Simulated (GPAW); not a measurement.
Two runs on InF3 (R-3c).

```xyz
8
Lattice="2.6021 1.5023 4.9075 -2.6021 1.5023 4.9075 0.0000 -3.0047 4.9075" Properties=species:S:1:pos:R:3 pbc="T T T"
In    0.0000    0.0000    7.3613
In    0.0000    0.0000    0.0000
F    -0.9219    1.4079    6.1344
F     1.6802    0.0945    6.1344
F     0.7583    1.5023    8.5881
F    -1.6802   -0.0945    8.5881
F     0.9219   -1.4079    8.5881
F    -0.7583   -1.5023    6.1344
```

The cell and positions are those that the Materials Project relaxed with its own functionals (PBE, PBE+U or r2SCAN), kept fixed.

The first (GPAW, G0W0 on LDA, PAW, 4×4×4 mesh, 180 bands, screening to 78 eV, Godby-Needs plasmon pole) moved the gap on the mesh from 4.00 eV to 7.52 eV.

**Question.** What gap does the second give (GPAW, one-shot HSE06 on LDA, PAW, 4×4×4 mesh, static)?

6.56 eV, that is −0.95 eV from the first. A hybrid holds a fixed share of exchange, and no screening is computed.

Wall times in the study that this comes from, which may hold more runs than are used here (GPAW, InF3, 8 atoms, cutoff 600 eV), all on 8 MPI ranks of Intel Xeon Platinum 8259CL at 2.50GHz (Skylake/Cascade Lake), shared host:

| run | level | k-mesh | bands | screening cutoff | frequencies | wall time |
| --- | --- | --- | --- | --- | --- | --- |
| SCF | LDA | 6×6×6 | – | – | – | 44 s |
| states at fixed density | LDA | 4×4×4 | 397 | – | – | 1.9 min |
| G0W0 | LDA | 4×4×4 | 180 | 78 eV | plasmon pole | 8 min |
| hybrid levels | HSE06 on LDA | 4×4×4 | – | – | – | 10 s |

Each time is that of one step. Some steps read the files of earlier runs, which need not all be listed here.

[Paths, hosts, dates, memory and timing lines, banners, echoed tables and standing remarks are left out of the program output.]

[Logs are printed without paths, hosts, clocks, repeated set-up lines and the standing remarks that a program may print on its own settings, such as how far it seeks lower states.]

[Runs of the session that timed out or met a known fault of the program may be left out.]

[Hosts, paths, dates, database ids (printed as entryN), source tags and the programs' standing remarks are cut or masked in the printed files.]
